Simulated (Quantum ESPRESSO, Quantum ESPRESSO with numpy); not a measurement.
# Carriers in ZrO2, part 8 of 9

Wanted: the gap, valleys, effective masses and constant-relaxation-time transport of ZrO2.

Quantum ESPRESSO 7.5; DFT PBEsol, scalar-relativistic, plane waves, GBRV ultrasoft pseudopotentials.

So far. Step 6 (Bands along a path): On this path the gap is indirect, 4.15 eV, with the valence top between Y and Γ and the conduction bottom at Γ. The least direct gap is 4.32 eV. Step 9 (Curvature at the band edges): The refined gap is 4.146 eV, 31 meV under the value on the ground-state mesh, which misses an extremum.

## (10) Boltzmann transport at constant relaxation time (continued)

Rigid bands, constant relaxation time; rows that the mesh does not resolve are left out. Transport, by row, the first 40 of 48 rows:

```
T (K)  doping (cm^-3, + holes)  mu - E_VBM (eV)  S x (uV/K)  S y (uV/K)  S z (uV/K)  sigma/tau x (1/(Ω m s))  sigma/tau y (1/(Ω m s))  sigma/tau z (1/(Ω m s))  kappa_e/tau x (W/(m K s))  kappa_e/tau y (W/(m K s))  kappa_e/tau z (W/(m K s))  S² sigma/tau x (W/(m K² s))  S² sigma/tau y (W/(m K² s))  S² sigma/tau z (W/(m K² s))  R_H, B along z (cm³/C)  Lorenz number (1e-8 V²/K²)  conductivity mass (m_e)  minority/majority carriers  mean S with tau ~ 1/DOS (uV/K)
  300                 -1.00e21            4.223      -182.7      -237.4        -129                  8.93e18                  6.66e18                  1.02e19                    5.60e13                    4.41e13                    5.98e13                      2.98e11                      3.75e11                      1.69e11                -0.00405                        2.07                     3.28                    2.60e-72                             -46
  300                 -3.00e20             4.18        -244      -315.3      -193.9                  2.90e18                  1.79e18                  3.98e18                    2.35e13                    1.66e13                    2.37e13                      1.73e11                      1.78e11                      1.50e11                 -0.0136                        2.45                     2.93                    4.50e-71                           -85.4
  300                 -1.00e20            4.146      -307.6      -383.8      -268.5                  1.04e18                  5.80e17                  1.49e18                    9.28e12                    6.43e12                    8.96e12                      9.84e10                      8.55e10                      1.07e11                 -0.0437                        2.65                     2.72                    5.10e-70                            -157
  300                 -3.00e19            4.112      -395.4      -472.8        -363                  3.26e17                  1.74e17                  4.68e17                    2.99e12                    2.06e12                    2.83e12                      5.09e10                      3.88e10                      6.17e10                  -0.152                        2.71                     2.62                    6.20e-69                          -251.2
  300                 -1.00e19            4.083      -484.7      -562.4      -454.7                  1.10e17                  5.79e16                  1.58e17                    1.02e12                    7.00e11                    9.58e11                      2.59e10                      1.83e10                      3.28e10                  -0.464                        2.73                     2.59                    5.80e-68                            -343
  300                 -3.00e18            4.052      -586.6      -664.3      -557.4                  3.33e16                  1.74e16                  4.78e16                    3.07e11                    2.12e11                    2.89e11                      1.15e10                       7.67e9                      1.48e10                   -1.55                        2.73                     2.58                    6.50e-67                          -445.7
  300                 -1.00e18            4.023      -680.7      -758.4      -651.7                  1.11e16                  5.79e15                  1.60e16                    1.03e11                    7.07e10                    9.65e10                       5.15e9                       3.33e9                       6.77e9                   -4.67                        2.74                     2.57                    5.90e-66                            -540
  300                 -1.00e17            3.963      -878.9      -956.6        -850                  1.11e15                  5.79e14                  1.60e15                    1.03e10                     7.07e9                     9.66e9                       8.59e8                       5.30e8                       1.15e9                   -46.8                        2.74                     2.57                    5.90e-64                          -738.3
  300                  1.00e17           0.1996       889.1       839.7       864.6                  9.10e14                  3.03e15                  9.71e14                     6.85e9                    1.53e10                     5.21e9                       7.20e8                       2.14e9                       7.26e8                    52.7                        1.85                     1.72                    5.90e-64                           799.8
  300                  1.00e18           0.1401       690.8       641.3       666.2                  9.10e15                  3.03e16                  9.71e15                    6.85e10                    1.53e11                    5.22e10                       4.34e9                      1.25e10                       4.31e9                    5.27                        1.85                     1.72                    5.90e-66                           601.4
  300                  3.00e18           0.1116       596.3       546.7       571.6                  2.73e16                  9.09e16                  2.92e16                    2.06e11                    4.58e11                    1.57e11                       9.72e9                      2.72e10                       9.52e9                    1.75                        1.85                     1.72                    6.50e-67                             507
  300                  1.00e19           0.0801       493.1       443.3         468                  9.12e16                  3.02e17                  9.73e16                    6.86e11                    1.53e12                    5.23e11                      2.22e10                      5.94e10                      2.13e10                   0.525                        1.86                     1.72                    5.80e-68                           403.8
  300                  3.00e19           0.0506         400       349.6       373.9                  2.75e17                  9.02e17                  2.93e17                    2.07e12                    4.60e12                    1.58e12                      4.40e10                      1.10e11                      4.09e10                   0.174                        1.87                     1.73                    6.20e-69                           310.8
  300                  1.00e20           0.0159       301.2       249.2       272.2                  9.33e17                  2.95e18                  9.84e17                    6.97e12                    1.55e13                    5.35e12                      8.46e10                      1.83e11                      7.29e10                  0.0516                         1.9                     1.74                    4.80e-70                           212.4
  300                  3.00e20          -0.0224       216.6       163.8       183.1                  2.97e18                  8.37e18                  2.99e18                    2.20e13                    4.75e13                    1.67e13                      1.40e11                      2.25e11                      1.00e11                  0.0166                        2.01                     1.77                    3.60e-71                           129.3
  300                  1.00e21          -0.0836       137.3        93.2       100.1                  1.15e19                  2.35e19                  9.54e18                    8.89e13                    1.61e14                    5.87e13                      2.18e11                      2.04e11                      9.55e10                  0.0046                        2.31                      1.9                    1.00e-72                            46.6
  600                 -1.00e21            4.174      -243.3      -291.6      -209.5                  8.00e18                  8.19e18                  7.34e18                    6.65e13                    7.36e13                    6.60e13                      4.73e11                      6.97e11                      3.22e11                -0.00339                        1.46                     3.59                    5.70e-36                          -150.4
  600                 -3.00e20            4.105      -340.9      -394.8      -302.5                  2.47e18                  2.38e18                  2.43e18                    2.18e13                    2.25e13                    2.18e13                      2.87e11                      3.70e11                      2.23e11                 -0.0116                        1.51                     3.48                    7.30e-35                            -225
  600                 -1.00e20            4.046      -432.7      -488.9      -393.1                  8.34e17                  7.83e17                  8.40e17                    7.55e12                    7.59e12                    7.54e12                      1.56e11                      1.87e11                      1.30e11                  -0.035                        1.54                     3.44                    6.90e-34                          -310.2
  600                 -3.00e19            3.983      -535.3      -592.3      -495.3                  2.52e17                  2.34e17                  2.56e17                    2.30e12                    2.29e12                    2.29e12                      7.21e10                      8.21e10                      6.27e10                  -0.117                        1.55                     3.42                    7.80e-33                          -410.5
  600                 -1.00e19            3.926      -629.6      -686.9      -589.5                  8.40e16                  7.79e16                  8.55e16                    7.71e11                    7.65e11                    7.67e11                      3.33e10                      3.68e10                      2.97e10                  -0.351                        1.55                     3.42                    7.00e-32                          -504.2
  600                 -3.00e18            3.863      -733.2      -790.6      -693.1                  2.52e16                  2.34e16                  2.57e16                    2.32e11                    2.30e11                    2.31e11                      1.35e10                      1.46e10                      1.23e10                   -1.17                        1.55                     3.42                    7.80e-31                          -607.6
  600                 -1.00e18            3.806      -827.8      -885.3      -787.7                  8.40e15                  7.79e15                  8.57e15                    7.72e10                    7.65e10                    7.69e10                       5.76e9                       6.10e9                       5.32e9                   -3.51                        1.55                     3.41                    7.00e-30                          -702.1
  600                 -1.00e17            3.687       -1026       -1084      -986.1                  8.40e14                  7.79e14                  8.57e14                     7.73e9                     7.65e9                     7.69e9                       8.85e8                       9.15e8                       8.33e8                   -35.2                        1.55                     3.41                    7.00e-28                          -900.5
  600                  1.00e17           0.4547        1011       945.8       957.3                  1.10e15                  2.24e15                  8.31e14                    1.39e10                    2.26e10                     8.34e9                       1.12e9                       2.00e9                       7.61e8                    43.5                         1.8                     2.03                    7.00e-28                           886.9
  600                  1.00e18           0.3357       812.5       747.4       758.9                  1.10e16                  2.24e16                  8.31e15                    1.39e11                    2.26e11                    8.34e10                       7.24e9                      1.25e10                       4.78e9                    4.35                         1.8                     2.03                    7.00e-30                           688.5
  600                  3.00e18           0.2788       717.9       652.8       664.2                  3.29e16                  6.71e16                  2.49e16                    4.17e11                    6.79e11                    2.50e11                      1.70e10                      2.86e10                      1.10e10                    1.45                         1.8                     2.03                    7.80e-31                           593.9
  600                  1.00e19           0.2164       614.3       549.3       560.6                  1.10e17                  2.23e17                  8.30e16                    1.39e12                    2.26e12                    8.34e11                      4.14e10                      6.74e10                      2.61e10                   0.435                         1.8                     2.03                    7.00e-32                           490.2
  600                  3.00e19            0.159       519.9       455.1       466.2                  3.30e17                  6.67e17                  2.49e17                    4.17e12                    6.77e12                    2.50e12                      8.92e10                      1.38e11                      5.40e10                   0.145                         1.8                     2.04                    7.70e-33                             396
  600                  1.00e20           0.0949       417.3       353.2       363.6                  1.11e18                  2.20e18                  8.23e17                    1.39e13                    2.24e13                    8.33e12                      1.93e11                      2.74e11                      1.09e11                  0.0431                         1.8                     2.05                    6.70e-34                           293.5
  600                  3.00e20           0.0331       325.5       263.6       272.2                  3.37e18                  6.36e18                  2.42e18                    4.14e13                    6.60e13                    2.49e13                      3.57e11                      4.42e11                      1.79e11                  0.0141                        1.82                     2.09                    6.70e-35                           202.3
  600                  1.00e21          -0.0445       230.7         176       179.7                  1.16e19                  1.91e19                  7.47e18                    1.34e14                    2.03e14                    8.05e13                      6.18e11                      5.90e11                      2.41e11                 0.00401                        1.82                     2.22                    4.50e-36                           109.5
  900                 -1.00e21            4.112      -274.3      -310.1      -254.3                  6.98e18                  8.52e18                  5.85e18                    7.21e13                    8.24e13                    6.97e13                      5.25e11                      8.20e11                      3.79e11                 -0.0023                        1.17                     3.96                    1.40e-23                          -217.2
  900                 -3.00e20            4.012      -376.9        -415      -354.2                  2.14e18                  2.53e18                  1.85e18                    2.21e13                    2.47e13                    2.16e13                      3.04e11                      4.35e11                      2.32e11                -0.00808                        1.17                     3.89                    1.70e-22                          -307.7
  900                 -1.00e20            3.925      -471.2        -510      -447.6                  7.18e17                  8.40e17                  6.26e17                    7.41e12                    8.23e12                    7.29e12                      1.59e11                      2.18e11                      1.25e11                 -0.0246                        1.17                     3.87                    1.50e-21                          -398.1
  900                 -3.00e19            3.831      -574.7      -613.9      -550.9                  2.16e17                  2.52e17                  1.89e17                    2.23e12                    2.47e12                    2.20e12                      7.13e10                      9.48e10                      5.73e10                 -0.0824                        1.17                     3.86                    1.70e-20                          -500.3
  900                 -1.00e19            3.746      -669.4      -708.6      -645.4                  7.20e16                  8.38e16                  6.31e16                    7.44e11                    8.23e11                    7.33e11                      3.22e10                      4.21e10                      2.63e10                  -0.247                        1.17                     3.86                    1.50e-19                          -594.6
  900                 -3.00e18            3.652      -773.1      -812.3      -749.1                  2.16e16                  2.51e16                  1.89e16                    2.23e11                    2.47e11                    2.20e11                      1.29e10                      1.66e10                      1.06e10                  -0.825                        1.17                     3.86                    1.70e-18                          -698.2
  900                 -1.00e18            3.567      -867.7        -907      -843.8                  7.20e15                  8.38e15                  6.31e15                    7.44e10                    8.23e10                    7.33e10                       5.42e9                       6.89e9                       4.49e9                   -2.48                        1.17                     3.86                    1.50e-17                          -792.8
  900                 -1.00e17            3.389       -1066       -1105       -1042                  7.20e14                  8.38e14                  6.31e14                     7.44e9                     8.23e9                     7.33e9                       8.18e8                       1.02e9                       6.86e8                   -24.8                        1.17                     3.86                    1.50e-15                          -991.2
```

[end of part 8 of 9]

Simulated data, not a measurement (program: Quantum ESPRESSO with numpy).

Measured cost of this study's runs, whether or not they are used above (Quantum ESPRESSO's pw.x, PBEsol, ZrO2, 12 atoms, cutoff 45 Ry), all on 4 MPI ranks of Arm Neoverse V1, shared host:

| run | k-mesh | dense mesh | runs | wall time |
| --- | --- | --- | --- | --- |
| SCF | 4×6×4 | – | 2 | 79 s to 1.8 min each |
| cell relaxation | 4×6×4 | – | 1 | 17 min |
| states at fixed density | 6×12×8 | 6×12×8 | 1 | 2.9 min |
| bands at fixed density | – | – | 4 | 75 s to 4.3 min each |

Each time is that of one step. Some steps read the files of earlier runs, which need not all be listed here.

[Launcher and loader lines and one remark on files are left out of these logs.]

[Logs are printed without paths, hosts, clocks, repeated set-up lines and the standing remarks that a program may print on its own settings, such as how far it seeks lower states.]

[Hosts, paths, dates, database ids (printed as entryN), source tags and the programs' standing remarks are cut or masked in the printed files.]
